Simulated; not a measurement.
# KMgH3 (Pm-3m): band gap by G0W0 on LDA, part 2 of 2

How far does one-shot GW move the LDA gap of KMgH3 (Pm-3m)?

LDA, then G0W0 on it, plane waves, PAW. Known limits of the many-body steps: finite bands, screening cutoff and k mesh; no spin-orbit coupling in G0W0.

So far. Step 2 (The LDA band structure): Over mesh and path the gap is 2.057 eV, from k = (0.000, 0.500, 0.000) to k = (0.500, 0.500, 0.500). The least direct gap found is 4.217 eV, at k = (0.500, 0.500, 0.500).

In doubt: masses and optical values from hybrid runs of this build are listed as unsure (in some of the runs), which bears on the screening that GW takes from such a start.

### Step 3. The quasiparticle correction

G0W0 replaces the xc potential by a self-energy built once from the orbitals of the start. Levels are corrected in the window of bands that the input names, at points of the mesh.

This step: G0W0 on LDA, plane waves, PAW.

input.yaml reads:

```yaml
crystal:
  lattice:
    - [4.025, 0.0, 0.0]
    - [0.0, 4.025, 0.0]
    - [0.0, 0.0, 4.025]
  atoms:
    - { symbol: K, position: [0.0, 0.0, 0.0] }
    - { symbol: Mg, position: [0.5, 0.5, 0.5] }
    - { symbol: H, position: [0.0, 0.5, 0.5] }
    - { symbol: H, position: [0.5, 0.0, 0.5] }
    - { symbol: H, position: [0.5, 0.5, 0.0] }
kpoints:
  mp_grid: { grid: [4, 4, 4] }
hamiltonian:
  xc: lda
scf:
  occupations: { method: fixed }
gw:
  n_empty_bands: 418
  ecut_chi: 200.0
  qp_bands: [v2, c2]
  qp_kpoints: band_edges
  screening: { model: contour_deformation }
```

Command:

```bash
dft run input.yaml --threads 3 --pin off --max-ram 92160MiB --backend cuda --events-out ev --progress --plain --runs-dir out --devices 1 --max-vram 13GiB
```

Numbers of over 12 decimals in the logs are rounded to 6 here.

The log of the run:

```text
GPUs: using 1 of 1 available (devices: 1).
[...]
GPU FFT provider: cuFFT
GPU libraries: cuBLAS 13.8.2, cuFFT 12.4.0, cuSOLVER 12.3.4
Crystal: 5 atoms, lattice volume = 65.208 Å³
Basis set: ecut = 420 eV, 1309 PW (Γ)
Bands: 16, of which v1, the nominal top of the filled ones, is band 11 counted from 1 (10 counted from 0)
Symmetry: 48 space group operations
[...]
k-points: 10 of 64
[...]
GPU buffer pool allocated for 19683 grid points (all kernels)
[...]
SCF iter   1: F=—  HF=-3446.312682 eV  |F-HF|=—  |Δ(HF+E_count)|=         —  Δρ=1.16e-2  dr2=6.48e-2  ethr=1.77e-3  ⟨swp⟩=4.5  Hψ=744  notcnv=0  defer=21
[...]
SCF iter   6: F=-3446.284725 eV  HF=-3446.284725 eV  |F-HF|=1.33e-9  |Δ(HF+E_count)|=   7.48e-8  Δρ=2.37e-6  dr2=4.55e-9  ethr=4.55e-10  ⟨swp⟩=6.3  Hψ=691  notcnv=0
SCF 1 converged in 6 iterations: F = -3446.284725 eV  dr2 = 4.55e-9
[...]
NSCF: frozen V_eff on 10 k-points, pencils in batches of 32, up to order 64
the band table was solved once the SCF had ended and its energy, with any forces and stress, was formed, with the checks that follow a solve (860 applications of the Hamiltonian). They found nothing against the state; the energy, forces and stress were not computed again (output.eigenvalues in the input reference)
[...]
NSCF: frozen V_eff on 10 k-points
G₀W₀ screening: q 1/10
[... further progress lines ...]
SCF converged after 6 iterations
Free energy (F): -3446.284725 eV
[...]
Internal energy: -3446.284725 eV  (E = F + TS)
E sigma→0 (E₀):  -3446.284725 eV
Fermi energy:    2.974988 eV
[...]
--- Band table (eV; the first three rows and the last of 10) ---
  k-point 0: bands = [... 7 lower, -9.4532, -2.6506, 2.4810, 2.4810, 8.4659, 8.4659, 8.4659, 10.8138, ... 1 higher]
  k-point 1: bands = [... 7 lower, -9.4424, -2.0673, 1.5448, 2.7071, 8.2559, 8.2559, 8.9244, 9.5187, ... 1 higher]
  k-point 2: bands = [... 7 lower, -9.4315, -0.9549, 0.1003, 2.9750, 8.0348, 8.0348, 8.5165, 10.2954, ... 1 higher]
  k-point 9: bands = [... 7 lower, -9.5975, 0.8149, 0.8149, 0.8149, 5.0317, 8.3310, 8.3310, 8.3310, ... 1 higher]
--- G₀W₀: contour deformation, 7 samples at zero and on the imaginary axis and 1 off it, 64 q-points, 418 empty bands' worth ---
  eigenvalues of the whole cell's RPA ε∞ on this k-mesh (on a slab, of 1 + 4πα/V) = 3.5656, 3.5656, 3.5656; static W/v taken at q = 0 is 0.280456
  bands read: the sum over 429 bands ends inside a degenerate multiplet in 3 slots, whose members it reads at an even weight; the widest, k=9: bands 428 to 430 (counted from 1) at 2/3 each
  gw.qp_kpoints: band_edges: 7 of 10 stored k-points solved, in 1 pass; an edge of the gap read off the rows below is read off those points alone
    valence top: of the k-points left out ik 4 came nearest to being solved in a further pass, in band 11 (counted from 1, as in the quasiparticle table): it holds the edge there only if its correction is more favourable than any solved in that band by at least 0.849 eV; those differ by 0.070 eV
    conduction bottom: of the k-points left out ik 7 came nearest to being solved in a further pass, in band 12 (counted from 1, as in the quasiparticle table): it holds the edge there only if its correction is more favourable than any solved in that band by at least 1.834 eV; those differ by 0.300 eV
    ik  band        ε_KS         Σx   Σc(E_QP)       V_xc       Z   E_QP_lin       E_QP  E_QP is
     0    10      2.4810   -13.9904     1.8868   -10.6784  0.7631     1.0221     1.0558  root
     0    11      2.4810   -13.9904     1.8868   -10.6784  0.7631     1.0221     1.0558  root
     0    12      8.4659    -4.8888    -4.0533    -9.8045  0.7933     9.3401     9.3282  root
     0    13      8.4659    -4.8888    -4.0533    -9.8045  0.7933     9.3401     9.3282  root
     1    10      1.5448   -14.3132     2.1805   -10.7406  0.7541     0.1145     0.1527  root
     1    11      2.7071   -14.0955     1.8250   -10.8232  0.7646     1.2266     1.2599  root
     1    12      8.2559    -4.8110    -4.1094    -9.9117  0.7962     9.2626     9.2471  root
     1    13      8.2559    -4.8110    -4.1094    -9.9117  0.7962     9.2626     9.2471  root
     2    10      0.1003   -14.3184     2.7074   -10.2708  0.7319    -1.2893    -1.2399  root
     2    11      2.9750   -14.3176     1.7951   -11.0310  0.7653     1.4497     1.4835  root
     2    12      8.0348    -4.7188    -4.1276    -9.9323  0.7998     9.1388     9.1206  root
     2    13      8.0348    -4.7188    -4.1276    -9.9323  0.7998     9.1388     9.1206  root
     5    10      0.9837   -15.1687     2.5158   -11.2023  0.7457    -0.5132    -0.4670  root
     5    11      0.9837   -15.1687     2.5158   -11.2023  0.7457    -0.5132    -0.4670  root
     5    12      6.2398    -4.0155    -3.7779    -8.6547  0.8163     7.1100     7.1010  root
     5    13      8.9889    -5.9797    -4.2575   -10.9723  0.7707     9.7354     9.7240  root
     6    10      1.6157   -14.4737     2.2051   -10.8436  0.7540     0.1515     0.1908  root
     6    11      1.6157   -14.4737     2.2051   -10.8436  0.7540     0.1515     0.1908  root
     6    12      6.4085    -4.9155    -3.7567    -9.5443  0.8086     7.2899     7.2805  root
     6    13      8.9467    -4.2802    -4.3147    -9.6988  0.7971    10.0720    10.0505  root
     8    10      0.9006   -14.8701     2.5245   -10.9089  0.7441    -0.5823    -0.5360  root
     8    11      0.9006   -14.8701     2.5245   -10.9089  0.7441    -0.5823    -0.5360  root
     8    12      6.4846    -5.9341    -3.7279   -10.4479  0.7975     7.2783     7.2705  root
     8    13      7.0971    -4.2349    -3.9017    -8.9923  0.8102     7.9626     7.9528  root
     9    10      0.8149   -14.5659     2.5334   -10.6111  0.7423    -0.6529    -0.6066  root
     9    11      0.8149   -14.5659     2.5334   -10.6111  0.7423    -0.6529    -0.6066  root
     9    12      5.0317    -5.8914    -3.5050   -10.2290  0.8070     5.8715     5.8642  root
     9    13      8.3310    -4.4530    -4.0479    -9.2929  0.7984     9.1332     9.1230  root
```

The job ended after 14 s (1 × NVIDIA H100 80GB HBM3 (shared by 6 runs) with 3 threads of AMD EPYC 7R13 (Zen 3), shared host; peak memory 1.4 GiB; 12 s of CPU time).

Numbers from this step:

```yaml
bands_summed: 429
rpa_eps_infinity_on_this_mesh_eigenvalues: 3.566, 3.566, 3.566
plane_waves_in_the_screening_matrix: 437
q_points_in_the_mesh: 64
g0w0_gap_over_the_corrected_points: 4.381 eV
k_of_the_valence_top: 0, 0, -0.5
k_of_the_conduction_bottom: -0.5, -0.5, -0.5
starting_gap_on_the_mesh: 2.057 eV
z_at_the_valence_top: 0.7653
z_at_the_conduction_bottom: 0.8070
least_direct_g0w0_gap_over_the_corrected_points: 6.471 eV
```

Over 7 of 10 irreducible mesh points the G0W0 gap is 4.381 eV, from k = (0.000, 0.000, -0.500) to k = (-0.500, -0.500, -0.500). The LDA gap of this run on the mesh is 2.057 eV. The two states that bound the G0W0 gap lie that far apart at the start, so the correction of the gap is 4.381 − 2.057 = +2.324 eV. The start of this run differs from the step before in mesh (6×6×6 and 4×4×4).

Labels follow the order of the start: v1 is the top filled band, c1 the lowest empty one; levels that stay degenerate share a row, the window can cut a multiplet, doubted levels are not marked in this list, bands outside the window were not corrected, and the list may be a part of the corrected levels. Levels before and after the correction, in eV, zero at the valence-band top of each column:

```tsv
	conduction bottom	valence top
Kohn-Sham	2.06	0.00
G0W0	4.38	0.00
```

```tsv
	level	occupation	energy (eV)
Kohn-Sham	(0 0 -0.5) v2	2	-2.875
Kohn-Sham	(0 0 -0.5) v1	2	0.000
Kohn-Sham	(0 0 -0.5) c1-c2	0	5.060
Kohn-Sham	(-0.5 -0.5 -0.5) v2-v1	2	-2.160
Kohn-Sham	(-0.5 -0.5 -0.5) c1	0	2.057
Kohn-Sham	(-0.5 -0.5 -0.5) c2	0	5.356
G0W0	(0 0 -0.5) v2	2	-2.723
G0W0	(0 0 -0.5) v1	2	0.000
G0W0	(0 0 -0.5) c1-c2	0	7.637
G0W0	(-0.5 -0.5 -0.5) v2-v1	2	-2.090
G0W0	(-0.5 -0.5 -0.5) c1	0	4.381
G0W0	(-0.5 -0.5 -0.5) c2	0	7.640
```

The parts of the quasiparticle energy for the two states that bound the G0W0 gap, in eV on the run's own scale (QP = start + Σx + Σc − Vxc, with Σc at the quasiparticle energy):

```tsv
edge	k	band	start	Σx	Σc	Vxc	Z	QP
valence top	(0.000, 0.000, -0.500)	11	2.975	−14.318	1.795	−11.031	0.765	1.484
conduction bottom	(-0.500, -0.500, -0.500)	12	5.032	−5.891	−3.505	−10.229	0.807	5.864
```

### Step 4. Side by side

Each gap is the least one over the points named; times are wall times on shared hosts, not benchmarks. A G0W0 time includes the run's own self-consistent start. Rows marked * are further runs, not shown as steps, whose inputs differ from the G0W0 step on the same start in the columns given; solver thresholds can differ too. Symmetry makes (0.000, 0.500, 0.000) and (0.000, 0.000, -0.500) one point. Symmetry makes (0.500, 0.500, 0.500) and (-0.500, -0.500, -0.500) one point.

```tsv
level	mesh	files, cutoff	bands summed, screening	points	gap (eV)	valence top	conduction bottom	least direct gap (eV)	time
LDA	6×6×6	soft_2 PAW, 420 eV	-	mesh and path	2.057	(0.000, 0.500, 0.000)	(0.500, 0.500, 0.500)	4.217	7.5 s
G0W0@LDA*	4×4×4	soft_2 PAW, 420 eV	79, 60 eV	7 of 10 irreducible mesh points	4.143	(0.000, 0.000, -0.500)	(-0.500, -0.500, -0.500)	6.366	4.1 s
G0W0@LDA*	4×4×4	soft_2 PAW, 420 eV	205, 120 eV	7 of 10 irreducible mesh points	4.294	(0.000, 0.000, -0.500)	(-0.500, -0.500, -0.500)	6.423	6.9 s
G0W0@LDA	4×4×4	soft_2 PAW, 420 eV	429, 200 eV	7 of 10 irreducible mesh points	4.381	(0.000, 0.000, -0.500)	(-0.500, -0.500, -0.500)	6.471	14 s
G0W0@LDA*	4×4×4	soft_2 PAW, 420 eV	205, 120 eV, plasmon pole	7 of 10 irreducible mesh points	4.316	(0.000, 0.000, -0.500)	(-0.500, -0.500, -0.500)	6.524	12 s
```

### Step 5. Results

| Property | Result |
| --- | --- |
| LDA gap over mesh and path | 2.057 eV, from k = (0.000, 0.500, 0.000) to k = (0.500, 0.500, 0.500) |
| G0W0@LDA gap over 7 of 10 irreducible mesh points | 4.381 eV, from k = (0.000, 0.000, -0.500) to k = (-0.500, -0.500, -0.500) |
| GW settings | 4×4×4 mesh, 418 empty bands, screening to 200 eV |
| known limits | finite bands, screening cutoff and k mesh; no spin-orbit coupling in G0W0 |

Over 7 of 10 irreducible mesh points the G0W0 gap is 4.381 eV, from k = (0.000, 0.000, -0.500) to k = (-0.500, -0.500, -0.500). The LDA gap of this run on the mesh is 2.057 eV. The two states that bound the G0W0 gap lie that far apart at the start, so the correction of the gap is 4.381 − 2.057 = +2.324 eV. The valence state moves by 1.484 − 2.975 = −1.491 eV and the conduction state by 5.864 − 5.032 = +0.832 eV, on the run's own scale; with 79 bands the edge states move by −1.081 and +1.006 eV, so the split between the edges depends on the bands and cutoff. Both edges that LDA shows over mesh and path lie at k points where levels were corrected. Levels at other points were not corrected, so a lower G0W0 gap elsewhere in the zone is not ruled out. From 79 bands and 60 eV to 429 bands and 200 eV the gap moves by 4.381 − 4.143 = +0.238 eV (rung by rung 4.143, 4.294, 4.381 eV); bands and screening cutoff rise together, so their parts are not told apart. A line in one over the bands through the two highest rungs gives 4.381 + (4.381 − 4.294) × 205 / (429 − 205) = 4.461 eV, and through the pair below 4.294 + (4.294 − 4.143) × 79 / (205 − 79) = 4.389 eV. The two differ by 0.072 eV, not under the 0.030 eV asked, so the law does not hold well over these rungs and the limit is not known. With the plasmon pole model in place of the contour deformation model and all else as in the G0W0@LDA row with 205 bands, the gap differs by 4.316 − 4.294 = +0.022 eV. G0W0 on other starts in this series, not shown as steps and not all at these settings: 4.926 eV on r2SCAN (4×4×4, soft_2 PAW, 205 bands, 120 eV) and 5.113 eV on HSE06 (4×4×4, soft_2 PAW, 205 bands, 120 eV). The G0W0 runs are scalar-relativistic. This is the ideal cubic cell; tilts or off-centring, which many perovskites show locally, are not in it. No pair of G0W0 runs that differ in the mesh alone is shown (4×4×4 is a supercell whose nearest images lie 16 Å apart), so the error from the mesh is not known here. G0W0@LDA runs of this series with other atomic data on the same mesh, not shown as steps, give 4.295 eV (hard PAW, 800 eV, 205 bands, screening to 120 eV; the table's row with the same empty bands and screening cutoff has 4.294 eV); where bands and cutoffs differ too, the part of the files is not isolated.

[Paths, hosts, dates, memory and timing lines, banners, echoed tables and standing remarks are left out of the program output.]

[Logs are printed without paths, hosts, clocks, repeated set-up lines and the standing remarks that a program may print on its own settings, such as how far it seeks lower states.]

[Runs of the session that timed out or met a known fault of the program may be left out.]

[Cells called generated may have been cut or substituted from an entry of the Crystallography Open Database or the Materials Project.]

[Hosts, paths, dates, database ids (printed as entryN), source tags and the programs' standing remarks are cut or masked in the printed files.]

[Where an RPA ε∞ is given, it is that of the G0W0 mesh and is not shown converged in it. Names of k-points follow the symmetry that the program found, which can be lower than the space group named. Band edges on a path are those of the sampled points; other points can move an edge, and change direct to indirect where valleys lie close.]

[Hybrid gaps are those of their k-mesh and are not shown converged in it.]
